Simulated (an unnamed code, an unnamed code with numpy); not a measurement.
# GaAs under biaxial strain, [111] free, part 3 of 3

How do the gap, the valleys and the masses of GaAs change in a film strained to its substrate, grown along [111]? The cell was relaxed beforehand at this level; its volume lies 0.6 % over that of the starting entry.

unnamed code; DFT r2SCAN, spin-orbit coupling, plane waves, PAW; PAW set soft_1.

So far, gap on the ground-state mesh (eV): step 2 (tight relaxation) 0.866; step 8 (band edges, strain +0.5 %) 0.783; step 10 (band edges, strain -1 %) 0.946; step 12 (band edges, strain +1 %) 0.698; step 14 (band edges, strain -1.5 %) 0.975.

## (16) Band edges, strain +1.5 %

Contents of input.yaml:

```yaml
crystal:
  lattice:
    - [-0.0400834493, 2.8348799532, 2.8348799532]
    - [2.8348799532, -0.0400834493, 2.8348799532]
    - [2.8348799532, 2.8348799532, -0.0400834493]
  atoms:
    - { symbol: Ga, position: [0.0008695393, 0.0008695393, 0.0008695393] }
    - { symbol: As, position: [0.7491304607, 0.7491304607, 0.7491304607] }
kpoints:
  mp_grid: { grid: [6, 6, 6] }
hamiltonian:
  xc: r2scan
  pseudopotentials: { kind: paw_fr, paw: { folder: soft_1 } }
scf:
  occupations: { method: gaussian, width: 0.01 }
  n_extra_bands: 16
output:
  eigenvalues: true
  eigenstates:
    kpoints:
      - [0.0, 0.0, 0.0]
      - [-5.1036e-05, 0.003609481, 0.003609481]
      - [0.003609481, -5.1036e-05, 0.003609481]
      - [0.003609481, 0.003609481, -5.1036e-05]
      - [0.002516201, 0.002516201, 0.005104577]
      - [-0.002588376, 0.002588376, 0.0]
      - [0.002516201, 0.005104577, 0.002516201]
      - [-0.002588376, 0.0, 0.002588376]
      [... 204 more points cut here ...]
magnetization:
  noncollinear: true
  spin_orbit: true
checkpoint:
  read: start.run
  write: ck
  compress: false
  write_wavefunctions: false
  write_every: 100000
```

Run with:

```bash
> dft run input.yaml --threads 4 --pin off --max-ram 9216MiB --backend cpu --events-out ev --progress --plain --runs-dir out
```

Numbers of over 12 decimals in the logs are rounded to 6 here.

Log:

```text
[...]
Crystal: 2 atoms, lattice volume = 46.532 Å³
Basis set: ecut = 500 eV, 1217 PW (Γ), exchange–correlation on 120×120×120 points (64 copies of the dense FFT grid, shifted against one another)
Bands: 44, of which v1, the nominal top of the filled ones, is band 28 counted from 1 (27 counted from 0)
Symmetry: 6 space group operations + 6 with time reversal
[...]
k-point 0: bands = [... 24 lower, 7.3511, 7.3511, 7.4559, 7.4559, 8.0690, 8.0690, 11.1761, 11.1761, ... 12 higher]
  k-point 1: bands = [... 24 lower, 6.8213, 6.8262, 7.0577, 7.0585, 9.2187, 9.2226, 11.7896, 11.7929, ... 12 higher]
  k-point 2: bands = [... 24 lower, 6.2919, 6.2936, 6.5094, 6.5113, 8.8549, 8.8566, 12.2771, 12.2772, ... 12 higher]
  k-point 31: bands = [... 24 lower, 5.9539, 5.9539, 6.1507, 6.1507, 8.3741, 8.3741, 12.1391, 12.1391, ... 12 higher]
[key lines of the parts left out:]
SCF converged after 3 iterations
Magnetization: |M| = 0.0000 μB,  M = (+0.0000, +0.0000, +0.0000) μB
Free energy (F): -8650.265019 eV
Fermi energy:    7.762442 eV
```

It took 74 s on 4 threads of Intel Xeon at 2.50GHz (Skylake/Cascade Lake), shared host; peak memory 0.96 GiB.

Principal masses from central differences at 0.008 and 0.03 1/Å; none where several bands meet, where no mass tensor could be fitted or where the gap at the point is too small for a parabola; none for the valence maximum, since another band lies close below it and the curvature changes within a few kT or between the two step lengths. Band extrema:

| band | point | k1 | k2 | k3 | valleys in the zone | degeneracy | E - E_VBM (eV) | direct gap there (eV) | m1 (m_e) | m2 (m_e) | m3 (m_e) | DOS mass of one valley (m_e) | conductivity mass (m_e) | non-parabolicity (1/eV) |
| --- | --- | --- | --- | --- | --- | --- | --- | --- | --- | --- | --- | --- | --- | --- |
| conduction | Γ | 0 | 0 | 0 | 1 | 2 | 0.613 | 0.613 | 0.0409 | 0.0409 | 0.0413 | 0.0411 | 0.0411 | 1.4 |
| conduction | L | 0 | 0.5 | 0 | 3 | 2 | 1.189 | 2.352 | 0.106 | 0.111 | 1.73 | 0.273 | 0.158 | 0.42 |
| conduction | L | 0.5 | 0.5 | 0.5 | 1 | 2 | 0.9182 | 2.223 | 0.106 | 0.106 | 1.63 | 0.264 | 0.154 | 0.42 |
| valence | Γ | 0 | 0 | 0 | 1 | 2 | 0 | 0.613 | - | - | - | - | - | - |

The gap is 0.613 eV, -253 meV against the first member of the series.

## (17) Cell, strain -2 %

The cell differs from the one that the last finished run ended in (α 60.9 → 58.7°, β 60.9 → 58.7°, γ 60.9 → 58.7°; other edges change by under 0.2 %).

input.yaml, the sections that differ from step 16:

```yaml
crystal:
  lattice:
    - [0.0544312217, 2.8302579552, 2.8302579552]
    - [2.8302579552, 0.0544312217, 2.8302579552]
    - [2.8302579552, 2.8302579552, 0.0544312217]
  atoms:
    - { symbol: Ga, position: [0.0, 0.0, 0.0] }
    - { symbol: As, position: [0.75, 0.75, 0.75] }
scf:
  occupations: { method: gaussian, width: 0.02 }
output:
  forces: true
  stress: true
  eigenvalues: true
relax:
  adjacent_minimum: "off"
  f_tol: 0.001
  max_steps: 60
# kpoints, hamiltonian, magnetization: as in step 16
# checkpoint: removed
```

Log:

```text
[...]
Crystal: 2 atoms, lattice volume = 44.035 Å³
Basis set: ecut = 500 eV, 1111 PW (Γ), exchange–correlation on 120×120×120 points (64 copies of the dense FFT grid, shifted against one another)
Bands: 36, of which v1, the nominal top of the filled ones, is band 28 counted from 1 (27 counted from 0)
[...]
k-point 31: bands = [... 24 lower, 6.8535, 6.8535, 7.0603, 7.0603, 9.7962, 9.7962, 13.1411, 13.1411, ... 4 higher]
--- Relaxed structure (4 steps of the walk, 4 accepted, 0 SCFs on fresh bases) ---
  F+E_penalty+E_count = -8650.25503531 eV   max|allowed force component| = 1.475e-4 eV/Å
  atoms:
    - { symbol: Ga, position: [-0.00130081, -0.00130081, -0.00130081] }
    - { symbol: As, position: [0.751301, 0.751301, 0.751301] }
[key lines of the parts left out:]
SCF converged after 2 iterations
Magnetization: |M| = 0.0000 μB,  M = (+0.0000, +0.0000, +0.0000) μB
Free energy (F): -8650.255035 eV
Fermi energy:    8.724484 eV
P = ⅓ Tr σ = 2.4928 GPa (24.928 kbar)
```

The job ended after 84 s (4 threads; peak memory 0.77 GiB).

With a free strain of +0.88 %, built into this cell, the stress on the free axis is gone.

## (18) Band edges, strain -2 %

Contents of input.yaml:

```yaml
crystal:
  lattice:
    - [0.0544312217, 2.8302579552, 2.8302579552]
    - [2.8302579552, 0.0544312217, 2.8302579552]
    - [2.8302579552, 2.8302579552, 0.0544312217]
  atoms:
    - { symbol: Ga, position: [-0.0013008146, -0.0013008146, -0.0013008146] }
    - { symbol: As, position: [0.7513008146, 0.7513008146, 0.7513008146] }
kpoints:
  mp_grid: { grid: [6, 6, 6] }
hamiltonian:
  xc: r2scan
  pseudopotentials: { kind: paw_fr, paw: { folder: soft_1 } }
scf:
  occupations: { method: gaussian, width: 0.01 }
  n_extra_bands: 16
output:
  eigenvalues: true
  eigenstates:
    kpoints:
      - [0.0, 0.0, 0.0]
      - [6.9304e-05, 0.003603596, 0.003603596]
      - [0.003603596, 6.9304e-05, 0.003603596]
      - [0.003603596, 0.003603596, 6.9304e-05]
      - [0.002597133, 0.002597133, 0.005096255]
      - [-0.002499122, 0.002499122, 0.0]
      - [0.002597133, 0.005096255, 0.002597133]
      - [-0.002499122, 0.0, 0.002499122]
      [... 204 more points cut here ...]
magnetization:
  noncollinear: true
  spin_orbit: true
checkpoint:
  read: start.run
  write: ck
  compress: false
  write_wavefunctions: false
  write_every: 100000
```

Log:

```text
[...]
Crystal: 2 atoms, lattice volume = 44.035 Å³
Basis set: ecut = 500 eV, 1111 PW (Γ), exchange–correlation on 120×120×120 points (64 copies of the dense FFT grid, shifted against one another)
Bands: 44, of which v1, the nominal top of the filled ones, is band 28 counted from 1 (27 counted from 0)
Symmetry: 6 space group operations + 6 with time reversal
[...]
k-point 0: bands = [... 24 lower, 8.1002, 8.1002, 8.2258, 8.2258, 9.2231, 9.2231, 11.8879, 11.8879, ... 12 higher]
  k-point 1: bands = [... 24 lower, 7.4355, 7.4473, 7.7286, 7.7297, 10.0848, 10.0881, 12.4978, 12.5082, ... 12 higher]
  k-point 2: bands = [... 24 lower, 6.8600, 6.8638, 7.1157, 7.1178, 9.6121, 9.6140, 12.9899, 12.9912, ... 12 higher]
  k-point 31: bands = [... 24 lower, 6.8535, 6.8535, 7.0603, 7.0603, 9.7962, 9.7962, 13.1411, 13.1411, ... 12 higher]
[key lines of the parts left out:]
SCF converged after 3 iterations
Magnetization: |M| = 0.0000 μB,  M = (+0.0000, +0.0000, +0.0000) μB
Free energy (F): -8650.255035 eV
Fermi energy:    8.724482 eV
```

Wall time 67 s (4 threads); peak memory 0.92 GiB.

Principal masses from central differences at 0.008 and 0.03 1/Å; none where several bands meet, where no mass tensor could be fitted or where the gap at the point is too small for a parabola. Band extrema:

| band | point | k1 | k2 | k3 | valleys in the zone | degeneracy | E - E_VBM (eV) | direct gap there (eV) | m1 (m_e) | m2 (m_e) | m3 (m_e) | DOS mass of one valley (m_e) | conductivity mass (m_e) | non-parabolicity (1/eV) |
| --- | --- | --- | --- | --- | --- | --- | --- | --- | --- | --- | --- | --- | --- | --- |
| conduction | Γ | 0 | 0 | 0 | 1 | 2 | 0.9973 | 0.9973 | 0.0549 | 0.0647 | 0.0647 | 0.0612 | 0.0611 | 1 |
| conduction | L | 0 | 0.5 | 0 | 3 | 2 | 1.155 | 2.503 | 0.107 | 0.114 | 1.69 | 0.274 | 0.16 | 0.39 |
| conduction | L | 0.5 | 0.5 | 0.5 | 1 | 2 | 1.57 | 2.736 | 0.114 | 0.114 | 1.82 | 0.286 | 0.165 | 0.28 |
| valence | Γ | 0 | 0 | 0 | 1 | 2 | 0 | 0.9973 | 0.0875 | 0.0875 | 0.794 | 0.182 | 0.124 | 8.2 |

The gap is 0.997 eV, +131 meV against the first member of the series.

## (19) Cell, strain +2 %

The cell differs from the one that the last finished run ended in (α 58.7 → 61.2°, β 58.7 → 61.2°, γ 58.7 → 61.2°; other edges change by under 0.2 %).

input.yaml, the sections that differ from step 18:

```yaml
crystal:
  lattice:
    - [-0.0533625276, 2.8357632563, 2.8357632563]
    - [2.8357632563, -0.0533625276, 2.8357632563]
    - [2.8357632563, 2.8357632563, -0.0533625276]
  atoms:
    - { symbol: Ga, position: [0.0, 0.0, 0.0] }
    - { symbol: As, position: [0.75, 0.75, 0.75] }
scf:
  occupations: { method: gaussian, width: 0.02 }
output:
  forces: true
  stress: true
  eigenvalues: true
relax:
  adjacent_minimum: "off"
  f_tol: 0.001
  max_steps: 60
# kpoints, hamiltonian, magnetization: as in step 18
# checkpoint: removed
```

Log:

```text
[...]
Crystal: 2 atoms, lattice volume = 46.895 Å³
Basis set: ecut = 500 eV, 1217 PW (Γ), exchange–correlation on 120×120×120 points (64 copies of the dense FFT grid, shifted against one another)
Bands: 36, of which v1, the nominal top of the filled ones, is band 28 counted from 1 (27 counted from 0)
[...]
k-point 31: bands = [... 24 lower, 5.8354, 5.8354, 6.0309, 6.0309, 8.1861, 8.1861, 12.0046, 12.0046, ... 4 higher]
--- Relaxed structure (4 steps of the walk, 4 accepted, 0 SCFs on fresh bases) ---
  F+E_penalty+E_count = -8650.25704121 eV   max|allowed force component| = 1.158e-4 eV/Å
  atoms:
    - { symbol: Ga, position: [0.00115298, 0.00115298, 0.00115298] }
    - { symbol: As, position: [0.748847, 0.748847, 0.748847] }
[key lines of the parts left out:]
SCF converged after 2 iterations
Magnetization: |M| = 0.0000 μB,  M = (+0.0000, +0.0000, +0.0000) μB
Free energy (F): -8650.257041 eV
Fermi energy:    7.636752 eV
P = ⅓ Tr σ = -2.0916 GPa (-20.916 kbar)
```

It took 60 s on 4 threads; peak memory 0.78 GiB.

With a free strain of -0.83 %, built into this cell, the stress on the free axis is gone.

## (20) Band edges, strain +2 %

Contents of input.yaml:

```yaml
crystal:
  lattice:
    - [-0.0533625276, 2.8357632563, 2.8357632563]
    - [2.8357632563, -0.0533625276, 2.8357632563]
    - [2.8357632563, 2.8357632563, -0.0533625276]
  atoms:
    - { symbol: Ga, position: [0.0011529821, 0.0011529821, 0.0011529821] }
    - { symbol: As, position: [0.7488470179, 0.7488470179, 0.7488470179] }
kpoints:
  mp_grid: { grid: [6, 6, 6] }
hamiltonian:
  xc: r2scan
  pseudopotentials: { kind: paw_fr, paw: { folder: soft_1 } }
scf:
  occupations: { method: gaussian, width: 0.01 }
  n_extra_bands: 16
output:
  eigenvalues: true
  eigenstates:
    kpoints:
      - [0.0, 0.0, 0.0]
      - [-6.7943e-05, 0.003610606, 0.003610606]
      - [0.003610606, -6.7943e-05, 0.003610606]
      - [0.003610606, 0.003610606, -6.7943e-05]
      - [0.002505041, 0.002505041, 0.005106168]
      - [-0.002601127, 0.002601127, 0.0]
      - [0.002505041, 0.005106168, 0.002505041]
      - [-0.002601127, 0.0, 0.002601127]
      [... 204 more points cut here ...]
magnetization:
  noncollinear: true
  spin_orbit: true
checkpoint:
  read: start.run
  write: ck
  compress: false
  write_wavefunctions: false
  write_every: 100000
```

Log:

```text
[...]
Crystal: 2 atoms, lattice volume = 46.895 Å³
Basis set: ecut = 500 eV, 1217 PW (Γ), exchange–correlation on 120×120×120 points (64 copies of the dense FFT grid, shifted against one another)
Bands: 44, of which v1, the nominal top of the filled ones, is band 28 counted from 1 (27 counted from 0)
Symmetry: 6 space group operations + 6 with time reversal
[...]
k-point 0: bands = [... 24 lower, 7.2367, 7.2367, 7.3708, 7.3708, 7.9026, 7.9026, 11.0548, 11.0548, ... 12 higher]
  k-point 1: bands = [... 24 lower, 6.7241, 6.7299, 6.9765, 6.9774, 9.0882, 9.0937, 11.6633, 11.6666, ... 12 higher]
  k-point 2: bands = [... 24 lower, 6.2069, 6.2090, 6.4343, 6.4357, 8.7474, 8.7498, 12.1642, 12.1643, ... 12 higher]
  k-point 31: bands = [... 24 lower, 5.8354, 5.8354, 6.0309, 6.0309, 8.1861, 8.1861, 12.0046, 12.0046, ... 12 higher]
[key lines of the parts left out:]
SCF converged after 3 iterations
Magnetization: |M| = 0.0000 μB,  M = (+0.0000, +0.0000, +0.0000) μB
Free energy (F): -8650.257041 eV
Fermi energy:    7.636750 eV
```

Run time: 63 s. Hardware: 4 threads; peak memory 0.96 GiB; 3.9 min of CPU time.

Principal masses from central differences at 0.008 and 0.03 1/Å; none where several bands meet, where no mass tensor could be fitted or where the gap at the point is too small for a parabola; none for the valence maximum, since another band lies close below it and the curvature changes within a few kT or between the two step lengths. Band extrema:

```csv
band,point,k1,k2,k3,valleys in the zone,degeneracy,E - E_VBM (eV),direct gap there (eV),m1 (m_e),m2 (m_e),m3 (m_e),DOS mass of one valley (m_e),conductivity mass (m_e),non-parabolicity (1/eV)
conduction,Γ,0,0,0,1,2,0.5318,0.5318,0.0377,0.0384,0.0384,0.0382,0.0382,1.6
conduction,L,0,0.5,0,3,2,1.171,2.321,0.105,0.112,1.75,0.274,0.157,0.42
conduction,L,0.5,0.5,0.5,1,2,0.8152,2.155,0.105,0.105,1.6,0.26,0.152,0.47
valence,Γ,0,0,0,1,2,0,0.5318,-,-,-,-,-,-
```

The gap is 0.532 eV, -334 meV against the first member of the series.

## (21) The series

This step: DFT r2SCAN, spin-orbit coupling, plane waves, PAW; PAW set soft_1 (unnamed code with numpy post-processing).

In-plane strain imposed, axis 111 free. Series, by row:

```csv
imposed strain,strain of the first free axis,strain of the second free axis,pressure (GPa),volume (Å³/atom),gap (eV),VBM,CBM,electron conductivity mass (m_e),hole conductivity mass (m_e),next valence level below the top (eV),next conduction valley above the bottom (eV)
-0.02,0.00883,-,2.49,22.02,0.9973,Γ,Γ,0.0611,0.124,0.1256,0.1572
-0.015,0.00654,-,1.83,22.19,0.9752,Γ,Γ,0.0585,-,0.1005,0.2079
-0.01,0.00423,-,1.21,22.37,0.9462,Γ,Γ,0.0559,-,0.07,0.2632
-0.005,0.00211,-,0.59,22.55,0.9085,Γ,Γ,0.0531,-,0.0362,0.3227
0,0,-,0,22.73,0.8659,Γ,Γ,0.0501,0.436,-,0.3847
0.005,-0.00211,-,-0.56,22.9,0.7826,Γ,Γ,0.0472,-,0.0368,0.3541
0.01,-0.00423,-,-1.09,23.08,0.6976,Γ,Γ,0.0441,-,0.0724,0.3274
0.015,-0.00623,-,-1.61,23.27,0.613,Γ,Γ,0.0411,-,0.1048,0.3052
0.02,-0.00826,-,-2.09,23.45,0.5318,Γ,Γ,0.0382,-,0.1341,0.2834
```

## (22) What came out

| Property | Result |
| --- | --- |
| strain -2 % | gap 0.997 eV, electron conductivity mass 0.0611 mₑ |
| strain -1.5 % | gap 0.975 eV, electron conductivity mass 0.0585 mₑ |
| strain -1 % | gap 0.946 eV, electron conductivity mass 0.0559 mₑ |
| strain -0.5 % | gap 0.908 eV, electron conductivity mass 0.0531 mₑ |
| strain +0 % | gap 0.866 eV, electron conductivity mass 0.0501 mₑ |
| strain +0.5 % | gap 0.783 eV, electron conductivity mass 0.0472 mₑ |
| strain +1 % | gap 0.698 eV, electron conductivity mass 0.0441 mₑ |
| strain +1.5 % | gap 0.613 eV, electron conductivity mass 0.0411 mₑ |
| strain +2 % | gap 0.532 eV, electron conductivity mass 0.0382 mₑ |

In words: Under compression the gap changes by +66 meV for each per cent of compression (line through 5 points, worst residual 8 meV). Under tension the gap changes by -168 meV for each per cent of tension (line through 5 points, worst residual 1 meV). At small strain the free axis responds with -0.42 times the imposed strain. The strain splits the valence top: the next level lies 70 meV below it at -1 % and 72 meV below it at +1 %. The structure type is kept, and no dislocations or phase changes relieve the strain. Valleys keep the names that they have in the unstrained crystal. Masses in the series are curvatures where the edge is a single band and thermal averages where it is degenerate or crowded, so they are not all alike in kind. Semilocal functionals usually give gaps that are too small, and light masses that are too light along with them. The PAW files were made for PBE, whichever functional acts on the valence electrons.

[Launcher and loader lines and one remark on files are left out of these logs.]

[Logs are printed without paths, hosts, clocks, repeated set-up lines and the standing remarks that a program may print on its own settings, such as how far it seeks lower states.]

[Hosts, paths, dates, database ids (printed as entryN), source tags and the programs' standing remarks are cut or masked in the printed files.]
